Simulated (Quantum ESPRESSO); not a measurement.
# Angle-resolved view of bilayer T-TiS2, part 6 of 10

Aim: the bands that angle-resolved photoemission would see on bilayer T-TiS2, and the vacuum level.

Quantum ESPRESSO 7.5; DFT, PBE, plane waves, ultrasoft GBRV pseudopotentials, scalar-relativistic.

So far. Step 2 (The crystal that the slab is cut from: self-consistent …): The run ends at a pressure of 0.41 GPa, with forces up to 0.15 eV/Å. Step 4 (Projected DOS and spectra): The DOS rests on a finite mesh, so a small value at the Fermi level is uncertain. At the Fermi level the DOS is 0.46 states/eV a cell, and on the broadened curves S 3p holds 47 % of the total there.

### Step 8. Projected DOS and spectra

projwfc.x splits the states by atom and shell, which the spectra need, since each shell has its own cross section.

Input file projwfc.in:

```
&projwfc
  prefix = 'pes'
  outdir = './tmp'
  filpdos = 'pes'
  ngauss = 0
  degauss = 0.00882
  DeltaE = 0.05
  Emin = -29.01
  Emax = 12.99
/
```

Launch:

```
OMP_NUM_THREADS=1 mpirun -n 4 projwfc.x -in projwfc.in > projwfc.out
```

The program printed:

```text
[banner, memory and clock lines left out]
Program PROJWFC v.7.5 starts

          URL

     ./tmp/pes.save/

     IMPORTANT: XC functional enforced from input :
     Exchange-correlation= PBE
                           (   1   4   3   4   0   0   0)
     Any further DFT definition will be discarded
     Please, verify this is what you really want

     Check: negative core charge=   -0.000002

     negative rho (up, down):  5.634E-03 0.000E+00

     Gaussian broadening (read from input): ngauss,degauss=   0    0.008820

     Calling projwave ....
     one sub-group per band group will be used

     linear algebra parallelized on   4 procs

  Problem Sizes
  natomwfc =           36
  nx       =           18
  nbnd     =           32
  nkstot   =           19
  npwx     =         1690
  nkb      =          108

     Atomic states used for projection
     (read from pseudopotential files):

     state #   1: atom   1 (S  ), wfc  1 (l=0 m= 1)
     state #   2: atom   1 (S  ), wfc  2 (l=1 m= 1)
     state #   3: atom   1 (S  ), wfc  2 (l=1 m= 2)
     state #   4: atom   1 (S  ), wfc  2 (l=1 m= 3)
     state #   5: atom   2 (Ti ), wfc  1 (l=0 m= 1)
     state #   6: atom   2 (Ti ), wfc  2 (l=1 m= 1)
     state #   7: atom   2 (Ti ), wfc  2 (l=1 m= 2)
     state #   8: atom   2 (Ti ), wfc  2 (l=1 m= 3)
     state #   9: atom   2 (Ti ), wfc  3 (l=0 m= 1)
     state #  10: atom   2 (Ti ), wfc  4 (l=2 m= 1)
     state #  11: atom   2 (Ti ), wfc  4 (l=2 m= 2)
     state #  12: atom   2 (Ti ), wfc  4 (l=2 m= 3)
     state #  13: atom   2 (Ti ), wfc  4 (l=2 m= 4)
     state #  14: atom   2 (Ti ), wfc  4 (l=2 m= 5)
     state #  15: atom   3 (S  ), wfc  1 (l=0 m= 1)
     state #  16: atom   3 (S  ), wfc  2 (l=1 m= 1)
     state #  17: atom   3 (S  ), wfc  2 (l=1 m= 2)
     state #  18: atom   3 (S  ), wfc  2 (l=1 m= 3)
     state #  19: atom   4 (S  ), wfc  1 (l=0 m= 1)
     state #  20: atom   4 (S  ), wfc  2 (l=1 m= 1)
     state #  21: atom   4 (S  ), wfc  2 (l=1 m= 2)
     state #  22: atom   4 (S  ), wfc  2 (l=1 m= 3)
     state #  23: atom   5 (Ti ), wfc  1 (l=0 m= 1)
     state #  24: atom   5 (Ti ), wfc  2 (l=1 m= 1)
     state #  25: atom   5 (Ti ), wfc  2 (l=1 m= 2)
     state #  26: atom   5 (Ti ), wfc  2 (l=1 m= 3)
     state #  27: atom   5 (Ti ), wfc  3 (l=0 m= 1)
     state #  28: atom   5 (Ti ), wfc  4 (l=2 m= 1)
     state #  29: atom   5 (Ti ), wfc  4 (l=2 m= 2)
     state #  30: atom   5 (Ti ), wfc  4 (l=2 m= 3)
     state #  31: atom   5 (Ti ), wfc  4 (l=2 m= 4)
     state #  32: atom   5 (Ti ), wfc  4 (l=2 m= 5)
     state #  33: atom   6 (S  ), wfc  1 (l=0 m= 1)
     state #  34: atom   6 (S  ), wfc  2 (l=1 m= 1)
     state #  35: atom   6 (S  ), wfc  2 (l=1 m= 2)
     state #  36: atom   6 (S  ), wfc  2 (l=1 m= 3)

 k =   0.0000000000  0.0000000000  0.0000000000
==== e(   1) =   -56.54789 eV ====
     psi = 0.489*[#   5]+0.489*[#  23]+0.004*[#   2]+0.004*[#  34]+0.004*[#  16]
          +0.004*[#  20]+0.002*[#   9]+0.002*[#  27]+0.001*[#  15]+0.001*[#  19]

    |psi|^2 = 1.000
==== e(   2) =   -56.54789 eV ====
     psi = 0.488*[#   5]+0.488*[#  23]+0.005*[#  16]+0.005*[#  20]+0.004*[#   2]
          +0.004*[#  34]+0.002*[#   9]+0.002*[#  27]
    |psi|^2 = 1.000
==== e(   3) =   -32.78569 eV ====
     psi = 0.494*[#   6]+0.494*[#  24]+0.002*[#  15]+0.002*[#  19]+0.002*[#   1]
          +0.002*[#  33]
    |psi|^2 = 0.999
==== e(   4) =   -32.78560 eV ====
     psi = 0.494*[#   6]+0.494*[#  24]+0.002*[#   1]+0.002*[#  15]+0.002*[#  19]
          +0.002*[#  33]
    |psi|^2 = 0.999
==== e(   5) =   -32.73004 eV ====
     psi = 0.249*[#   7]+0.249*[#   8]+0.249*[#  25]+0.249*[#  26]
    |psi|^2 = 0.999
==== e(   6) =   -32.73004 eV ====
     psi = 0.249*[#   7]+0.249*[#   8]+0.249*[#  25]+0.249*[#  26]
    |psi|^2 = 0.999
==== e(   7) =   -32.73004 eV ====
     psi = 0.249*[#   7]+0.249*[#   8]+0.249*[#  25]+0.249*[#  26]
    |psi|^2 = 0.999
==== e(   8) =   -32.73004 eV ====
     psi = 0.249*[#   7]+0.249*[#   8]+0.249*[#  25]+0.249*[#  26]
    |psi|^2 = 0.999
==== e(   9) =   -12.81179 eV ====
     psi = 0.226*[#  15]+0.226*[#  19]+0.167*[#   9]+0.167*[#  27]+0.100*[#   1]
          +0.100*[#  33]+0.004*[#   5]+0.004*[#  23]+0.003*[#   2]+0.003*[#  34]

    |psi|^2 = 1.000
==== e(  10) =   -12.57272 eV ====
     psi = 0.179*[#   1]+0.179*[#  33]+0.167*[#   9]+0.167*[#  27]+0.138*[#  15]
          +0.138*[#  19]+0.008*[#  16]+0.008*[#  20]+0.005*[#   5]+0.005*[#  23]
          +0.003*[#   2]+0.003*[#  34]
    |psi|^2 = 1.000
==== e(  11) =   -11.61266 eV ====
     psi = 0.305*[#   1]+0.305*[#  33]+0.178*[#  15]+0.178*[#  19]+0.007*[#  16]
          +0.007*[#  20]+0.004*[#   9]+0.004*[#  27]+0.004*[#   6]+0.004*[#  24]

    |psi|^2 = 0.997
==== e(  12) =   -11.31351 eV ====
     psi = 0.263*[#  15]+0.263*[#  19]+0.228*[#   1]+0.228*[#  33]+0.005*[#   6]
          +0.005*[#  24]+0.001*[#  16]+0.001*[#  20]
    |psi|^2 = 0.996
==== e(  13) =    -4.18761 eV ====
     psi = 0.256*[#  16]+0.256*[#  20]+0.118*[#   2]+0.118*[#  34]+0.064*[#  10]
          +0.064*[#  28]+0.023*[#   9]+0.023*[#  27]+0.023*[#   1]+0.023*[#  33]
          +0.007*[#  15]+0.007*[#  19]+0.005*[#   5]+0.005*[#  23]
    |psi|^2 = 0.991
==== e(  14) =    -3.35572 eV ====
     psi = 0.220*[#   2]+0.220*[#  34]+0.103*[#  16]+0.103*[#  20]+0.092*[#  10]
          +0.092*[#  28]+0.031*[#  15]+0.031*[#  19]+0.022*[#   9]+0.022*[#  27]
          +0.017*[#   1]+0.017*[#  33]+0.005*[#   5]+0.005*[#  23]
    |psi|^2 = 0.983
==== e(  15) =    -1.67052 eV ====
     psi = 0.086*[#  13]+0.086*[#  14]+0.086*[#  31]+0.086*[#  32]+0.069*[#  17]
          +0.069*[#  18]+0.069*[#  21]+0.069*[#  22]+0.058*[#   3]+0.058*[#   4]
          +0.058*[#  35]+0.058*[#  36]+0.033*[#  11]+0.033*[#  12]+0.033*[#  29]
          +0.033*[#  30]
    |psi|^2 = 0.983
==== e(  16) =    -1.67052 eV ====
     psi = 0.086*[#  13]+0.086*[#  14]+0.086*[#  31]+0.086*[#  32]+0.069*[#  17]
          +0.069*[#  18]+0.069*[#  21]+0.069*[#  22]+0.058*[#   3]+0.058*[#   4]
          +0.058*[#  35]+0.058*[#  36]+0.033*[#  11]+0.033*[#  12]+0.033*[#  29]
          +0.033*[#  30]
    |psi|^2 = 0.983
[...]
psi = 0.087*[#  13]+0.087*[#  14]+0.087*[#  31]+0.087*[#  32]+0.065*[#  17]
          +0.065*[#  18]+0.065*[#  21]+0.065*[#  22]+0.060*[#   3]+0.060*[#   4]
          +0.060*[#  35]+0.060*[#  36]+0.034*[#  11]+0.034*[#  12]+0.034*[#  29]
          +0.034*[#  30]
[...]
psi = 0.087*[#  13]+0.087*[#  14]+0.087*[#  31]+0.087*[#  32]+0.065*[#  17]
          +0.065*[#  18]+0.065*[#  21]+0.065*[#  22]+0.060*[#   3]+0.060*[#   4]
          +0.060*[#  35]+0.060*[#  36]+0.034*[#  11]+0.034*[#  12]+0.034*[#  29]
          +0.034*[#  30]
[...]
+0.019*[#  32]
[...]
+0.022*[#  32]
[...]
+0.002*[#  33]+0.002*[#  15]+0.002*[#  19]
[...]
+0.002*[#  33]+0.001*[#   2]+0.001*[#  34]
[...]
+0.013*[#  31]+0.013*[#  32]
[...]
+0.003*[#  27]+0.001*[#   1]+0.001*[#  33]
[...]
+0.002*[#   2]+0.002*[#  34]+0.001*[#  10]+0.001*[#  28]
[...]
+0.001*[#   2]+0.001*[#  34]
[...]
k =   0.0000000000  0.1924500897  0.0000000000
[...]
psi = 0.249*[#   7]+0.249*[#   8]+0.249*[#  25]+0.249*[#  26]
[...]
psi = 0.249*[#   7]+0.249*[#   8]+0.249*[#  25]+0.249*[#  26]
[...]
+0.003*[#  21]+0.003*[#  22]+0.003*[#   2]+0.003*[#  34]
[...]
+0.001*[#  17]+0.001*[#  18]+0.001*[#  21]+0.001*[#  22]
[...]
+0.002*[#  31]+0.002*[#  32]
[...]
+0.002*[#   9]+0.002*[#  27]+0.002*[#  33]
[...]
+0.002*[#  34]+0.001*[#   5]+0.001*[#  23]
[...]
+0.003*[#  19]+0.002*[#   6]+0.002*[#  24]
[...]
+0.003*[#  33]+0.002*[#  15]+0.002*[#  19]
[...]
+0.008*[#  21]+0.008*[#  22]+0.002*[#  15]+0.002*[#  19]
[...]
k =   0.0000000000  0.2886751346  0.0000000000
[...]
+0.001*[#  21]+0.001*[#  22]+0.001*[#  35]+0.001*[#  36]
[...]
+0.001*[#  21]+0.001*[#  22]+0.001*[#  35]+0.001*[#  36]
[...]
+0.001*[#  20]+0.001*[#  34]
[...]
+0.001*[#  27]+0.001*[#  34]
[...]
psi = 0.249*[#   7]+0.249*[#   8]+0.249*[#  25]+0.249*[#  26]
[...]
psi = 0.249*[#   7]+0.249*[#   8]+0.249*[#  25]+0.249*[#  26]
[...]
+0.001*[#  25]+0.001*[#  26]
[...]
+0.001*[#   7]+0.001*[#   8]+0.001*[#  25]+0.001*[#  26]
[...]
+0.001*[#  17]+0.001*[#  18]+0.001*[#  21]+0.001*[#  22]
[...]
+0.010*[#   9]+0.010*[#  27]+0.007*[#   1]+0.007*[#  33]
[...]
k =   0.0000000000  0.3849001795  0.0000000000
[...]
+0.001*[#  19]+0.001*[#  33]
[...]
psi = 0.248*[#   7]+0.248*[#   8]+0.248*[#  25]+0.248*[#  26]
[...]
psi = 0.248*[#   7]+0.248*[#   8]+0.248*[#  25]+0.248*[#  26]
[...]
+0.002*[#  31]+0.002*[#  32]
[...]
+0.001*[#   2]+0.001*[#  34]
[...]
+0.001*[#  23]+0.001*[#  24]
[...]
k =   0.0000000000  0.4811252243  0.0000000000
[...]
psi = 0.248*[#   7]+0.248*[#   8]+0.248*[#  25]+0.248*[#  26]
[...]
psi = 0.248*[#   7]+0.248*[#   8]+0.248*[#  25]+0.248*[#  26]
[...]
k =   0.0000000000 -0.5773502692  0.0000000000
[...]
psi = 0.248*[#   7]+0.248*[#   8]+0.248*[#  25]+0.248*[#  26]
[...]
psi = 0.248*[#   7]+0.248*[#   8]+0.248*[#  25]+0.248*[#  26]
[...]
k =   0.0833333333  0.1443375674  0.0000000000
[...]
psi = 0.248*[#   7]+0.248*[#   8]+0.248*[#  25]+0.248*[#  26]
[...]
psi = 0.248*[#   7]+0.248*[#   8]+0.248*[#  25]+0.248*[#  26]
[...]
psi = 0.249*[#   7]+0.249*[#   8]+0.249*[#  25]+0.249*[#  26]
[...]
psi = 0.249*[#   7]+0.249*[#   8]+0.249*[#  25]+0.249*[#  26]
[...]
k =   0.0833333333  0.2405626123  0.0000000000
[...]
psi = 0.088*[#  17]+0.088*[#  18]+0.
[... cut ...]
[...]
+0.007*[#  19]+0.002*[#   9]+0.002*[#  27]
[...]
+0.001*[#  10]+0.001*[#  28]
[...]
+0.002*[#  24]+0.001*[#   9]+0.001*[#  27]
[...]
+0.001*[#  31]+0.001*[#  32]
[...]
+0.001*[#   8]+0.001*[#  25]+0.001*[#  26]
[...]
+0.002*[#  33]+0.001*[#   9]+0.001*[#  27]
[...]
+0.001*[#  35]+0.001*[#  36]
[...]
+0.001*[#  16]+0.001*[#  20]+0.001*[#  10]+0.001*[#  28]
[...]
+0.002*[#   2]+0.002*[#  34]+0.001*[#   9]+0.001*[#  27]
[...]
k =   0.1666666667  0.2886751349  0.0000000000
[...]
+0.001*[#  21]+0.001*[#  22]+0.001*[#  35]+0.001*[#  36]
[...]
+0.001*[#  21]+0.001*[#  22]+0.001*[#  35]+0.001*[#  36]
[...]
+0.021*[#  26]
[...]
+0.021*[#  26]
[...]
+0.041*[#  24]
[...]
+0.041*[#  24]
[...]
+0.001*[#  25]+0.001*[#  26]
[...]
+0.002*[#   7]+0.002*[#   8]+0.002*[#  25]+0.002*[#  26]
[...]
+0.001*[#  22]
[...]
+0.001*[#  17]+0.001*[#  18]+0.001*[#  21]+0.001*[#  22]
[...]
+0.002*[#  34]
[...]
+0.001*[#  33]+0.001*[#   9]+0.001*[#  27]
[...]
+0.004*[#   1]+0.004*[#  33]+0.003*[#  15]+0.003*[#  19]
[...]
+0.002*[#  34]+0.002*[#  16]+0.002*[#  20]
[...]
+0.001*[#  33]
[...]
+0.002*[#  10]+0.002*[#  28]
    |psi|^2 = 0.980
==== e(  23) =    -0.25938 eV ====
     psi = 0.158*[#   2]+0.158*[#  34]+0.119*[#  16]+0.119*[#  20]+0.052*[#   3]
[...]
+0.002*[#  10]+0.002*[#  28]
    |psi|^2 = 0.990
==== e(  24) =    -0.02309 eV ====
     psi = 0.147*[#  16]+0.147*[#  20]+0.124*[#   2]+0.124*[#  34]+0.048*[#   3]
[...]
+0.002*[#  12]+0.002*[#  29]+0.002*[#  30]
    |psi|^2 = 0.990
==== e(  25) =     1.78476 eV ====
     psi = 0.186*[#  10]+0.186*[#  28]+0.091*[#  13]+0.091*[#  14]+0.091*[#  31]
[...]
+0.002*[#  27]+0.001*[#   1]+0.001*[#  33]
    |psi|^2 = 0.953
==== e(  26) =     1.88832 eV ====
     psi = 0.141*[#  10]+0.141*[#  28]+0.092*[#  13]+0.092*[#  14]+0.092*[#  31]
[...]
+0.002*[#  21]+0.002*[#  22]
    |psi|^2 = 0.960
==== e(  27) =     2.30533 eV ====
     psi = 0.132*[#  13]+0.132*[#  14]+0.132*[#  31]+0.132*[#  32]+0.034*[#   3]
[...]
+0.002*[#  15]+0.002*[#  19]
    |psi|^2 = 0.956
==== e(  28) =     2.46591 eV ====
     psi = 0.109*[#  13]+0.109*[#  14]+0.109*[#  31]+0.109*[#  32]+0.051*[#  11]
          +0.051*[#  12]+0.051*[#  29]+0.051*[#  30]+0.035*[#   3]+0.035*[#   4]
          +0.035*[#  35]+0.035*[#  36]+0.029*[#  17]+0.029*[#  18]+0.029*[#  21]
          +0.029*[#  22]+0.017*[#  16]+0.017*[#  20]+0.012*[#   2]+0.012*[#  34]
          +0.001*[#   9]+0.001*[#  10]+0.001*[#  27]+0.001*[#  28]
    |psi|^2 = 0.963
==== e(  29) =     2.90869 eV ====
     psi = 0.213*[#  10]+0.213*[#  28]+0.079*[#  13]+0.079*[#  14]+0.079*[#  31]
          +0.079*[#  32]+0.026*[#  11]+0.026*[#  12]+0.026*[#  29]+0.026*[#  30]
          +0.013*[#   2]+0.013*[#  34]+0.012*[#  17]+0.012*[#  18]+0.012*[#  21]
          +0.012*[#  22]+0.010*[#   3]+0.010*[#   4]+0.010*[#  35]+0.010*[#  36]
          +0.008*[#  16]+0.008*[#  20]+0.003*[#   9]+0.003*[#  27]+0.001*[#  15]
          +0.001*[#  19]
    |psi|^2 = 0.987
==== e(  30) =     3.06462 eV ====
     psi = 0.221*[#  10]+0.221*[#  28]+0.077*[#  13]+0.077*[#  14]+0.077*[#  31]
          +0.077*[#  32]+0.021*[#   3]+0.021*[#   4]+0.021*[#  35]+0.021*[#  36]
          +0.02
```

It took 1.9 s on 4 MPI ranks of Intel Xeon Platinum 8259CL at 2.50GHz (Skylake/Cascade Lake), shared host.

This step gave:

| Property | Result |
| --- | --- |
| share of occupied states in no projected shell | 0.0123 of the occupied states in the window |
| DOS at the Fermi level | 0.8486 states/eV/cell |

The DOS has structure finer than the step of the table below, so its rows give means over 0.5 eV, whole bins alone (the curve runs from -15.6 to 2.63 eV). Peaks (eV: height): total -11.97: 11.2, -4.07: 6.62, -2.77: 12.3, 1.63: 11.3; S 3p -4.37: 5.22, -3.47: 3.39, -2.77: 8.42, -1.37: 5.15; Ti 3d -2.67: 3.9, 0.73: 4.39, 1.73: 9.47; S 3s -11.97: 10.3; Ti 4s -13.27: 0.409, -5.17: 0.288, -4.77: 0.333, 2.03: 0.121.

* holds the states left over by the projection beside any projected weight of its own. Table of DOS by E, zero at the Fermi level; means over each step; values in states/eV/cell:

```tsv
E (eV)	total	S 3p	Ti 3d	S 3s	Ti 4s	Ti 4p*
-14.5	0	0	0	0	0	0
-14.0	0.0890	8.9e-4	1.5e-5	0.0586	0.0293	7.9e-5
-13.5	0.996	0.0231	8.6e-4	0.673	0.296	0.00235
-13.0	1.53	0.0526	0.00717	1.12	0.335	0.00778
-12.5	3.93	0.102	0.0992	3.40	0.290	0.0244
-12.0	8.94	0.133	0.413	8.18	0.150	0.0614
-11.5	0.519	0.00712	0.0201	0.485	0.00207	0.00496
-11.0	0	0	0	0	0	0
-10.5	0	0	0	0	0	0
-10.0	0	0	0	0	0	0
-9.5	0	0	0	0	0	0
-9.0	0	0	0	0	0	0
-8.5	0	0	0	0	0	0
-8.0	0	0	0	0	0	0
-7.5	0	0	0	0	0	0
-7.0	0	0	0	0	0	0
-6.5	0	0	0	0	0	0
-6.0	2.7e-5	1.9e-5	0	0	3.8e-6	0
-5.5	0.484	0.349	0.0605	0.00642	0.0623	0.00505
-5.0	2.67	1.97	0.339	0.0631	0.261	0.0345
-4.5	5.08	4.00	0.654	0.101	0.229	0.0970
-4.0	5.63	4.33	0.790	0.189	0.202	0.120
-3.5	3.64	2.66	0.675	0.100	0.125	0.0819
-3.0	7.50	5.30	1.85	0.108	0.0687	0.164
-2.5	8.56	5.76	2.45	0.127	0.0663	0.147
-2.0	4.40	3.56	0.621	0.0885	0.0328	0.0907
-1.5	5.71	4.80	0.679	0.0795	0.0281	0.123
-1.0	2.73	2.29	0.365	0.0203	0.00311	0.0527
-0.5	1.37	1.11	0.224	0.00965	0.00299	0.0232
0.0	1.08	0.309	0.688	0.0106	0.00665	0.0648
0.5	3.86	0.591	2.99	0.0352	0.0246	0.218
1.0	3.99	0.695	3.09	0.0142	0.0154	0.175
1.5	7.57	1.32	6.03	0.0142	0.0144	0.197
2.0	7.62	0.880	6.54	0.0112	0.0748	0.114
```

Sums over each group's atoms; a table of it gives point samples, which can step over narrow peaks. Table of DOS of the group by E, zero at the Fermi level; 7 of 10 lines; values in states/eV:

```tsv
E (eV)	other layers: S 3p	layer 1: S 3p	layer 3: S 3p	layer 2: Ti 3d	other layers: Ti 3d	other layers: S 3s	layer 1: S 3s
-14.5	0	0	0	0	0	0	0
-14.0	1.7e-4	1.3e-4	4.3e-5	0	0	0.0138	0.00419
-13.5	0.0119	0.00480	0.00711	3.6e-4	3.6e-4	0.362	0.142
-13.0	0.0269	0.0106	0.0163	0.00343	0.00343	0.565	0.219
-12.5	0.0520	0.0197	0.0323	0.0391	0.0391	1.62	0.720
-12.0	0.0731	0.0373	0.0358	0.238	0.238	4.64	2.50
-11.5	1.8e-4	1.3e-4	5.3e-5	5.4e-4	5.4e-4	0.0127	0.0106
-11.0	0	0	0	0	0	0	0
-10.5	0	0	0	0	0	0	0
-10.0	0	0	0	0	0	0	0
-9.5	0	0	0	0	0	0	0
-9.0	0	0	0	0	0	0	0
-8.5	0	0	0	0	0	0	0
-8.0	0	0	0	0	0	0	0
-7.5	0	0	0	0	0	0	0
-7.0	0	0	0	0	0	0	0
-6.5	0	0	0	0	0	0	0
-6.0	0	0	0	0	0	0	0
-5.5	0.0948	0.0384	0.0564	0.0164	0.0164	0.00150	8.9e-4
-5.0	0.936	0.327	0.609	0.161	0.161	0.0316	0.0201
-4.5	1.95	0.626	1.33	0.336	0.336	0.0462	0.0267
-4.0	2.30	1.42	0.888	0.418	0.418	0.101	0.0462
-3.5	1.47	0.846	0.628	0.373	0.373	0.0508	0.0242
-3.0	2.67	1.24	1.43	0.882	0.882	0.0561	0.0268
-2.5	2.64	1.28	1.37	1.25	1.25	0.0541	0.0238
-2.0	1.63	0.898	0.727	0.282	0.282	0.0394	0.0222
-1.5	2.38	1.24	1.14	0.338	0.338	0.0395	0.0186
-1.0	0.989	0.506	0.483	0.160	0.160	0.00865	0.00334
-0.5	0.496	0.265	0.231	0.0912	0.0912	0.00503	0.00214
0.0	0.137	0.0720	0.0651	0.310	0.310	0.00515	0.00268
0.5	0.298	0.145	0.153	1.49	1.49	0.0188	0.00806
1.0	0.332	0.170	0.162	1.47	1.47	0.00584	0.00221
1.5	0.724	0.369	0.355	2.84	2.84	0.00821	0.00189
2.0	0.475	0.257	0.218	3.56	3.56	0.00612	0.00279
```

This run's widths, added to any smearing of the DOS itself: Gaussian 0.35 eV, Lorentzian 0.05 eV plus 0.08 an eV of depth. Intensity against binding energy, zero at the Fermi level; values in % of the maximum within 13 eV:

```tsv
binding energy (eV)	21.2 eV	150 eV	1253.6 eV	1486.7 eV	9251.7 eV
-1	0.838	0.906	0.850	0.765	0.350
0	6.16	6.19	3.56	3.07	0.851
1	30.8	31.0	25.3	22.0	5.05
2	50.7	51.4	40.9	35.6	9.38
3	77.5	77.7	54.0	46.7	11.9
4	48.4	49.8	42.6	37.5	12.4
5	23.4	23.9	21.7	19.2	7.09
6	3.10	3.42	3.61	3.28	1.70
7	1.10	1.51	2.22	2.11	1.56
8	0.600	1.22	2.48	2.42	2.12
9	0.385	1.44	3.73	3.69	3.50
10	0.270	2.50	7.43	7.40	7.28
11	-	7.60	23.9	23.9	23.8
12	-	30.5	97.8	97.7	97.7
13	-	14.5	48.1	48.1	48.5
14	-	4.55	15.2	15.2	15.4
15	-	1.68	5.38	5.38	5.39
```

Maxima picked by a test of local sharpness, so broad peaks and shoulders can be missing; peaks within 0.45 eV of a curve's cut are left out. Valence peaks, by row:

```tsv
photon energy (eV)	binding energy (eV)	height (% of the maximum within 13 eV)	main shell	its share (%)
21.2	4.099	49.14	S 3p	69.68
21.2	2.699	100	S 3p	51.43
21.2	1.549	54.07	S 3p	73.38
150	12.1	31.11	S 3s	87.58
150	4.099	50.48	S 3p	68.19
150	2.699	100	S 3p	51.41
150	1.549	54.66	S 3p	72.8
1254	12.1	100	S 3s	97.77
1254	4.099	43.46	S 3p	79.78
1254	2.699	65.56	S 3p	79.66
1254	1.549	45.92	S 3p	87.59
1487	12.1	100	S 3s	97.96
1487	4.099	38.24	S 3p	78.57
1487	2.699	56.55	S 3p	80.05
1487	1.549	39.94	S 3p	87.27
9252	12.1	100	S 3s	98.46
9252	4.049	12.48	S 3p	45.57
9252	2.749	13.74	S 3p	63.05
9252	1.599	9.95	S 3p	66.57
```

(Part 6 of 10 ends here.)

[Logs are printed without paths, hosts, clocks, repeated set-up lines and the standing remarks that a program may print on its own settings, such as how far it seeks lower states.]

[Hosts, paths, dates, database ids (printed as entryN), source tags and the programs' standing remarks are cut or masked in the printed files.]

[Maps of the electrostatic potential energy from the unnamed code leave out the sawtooth potential of an applied field or a dipole correction, so their vacuum need not be flat; work functions include it.]
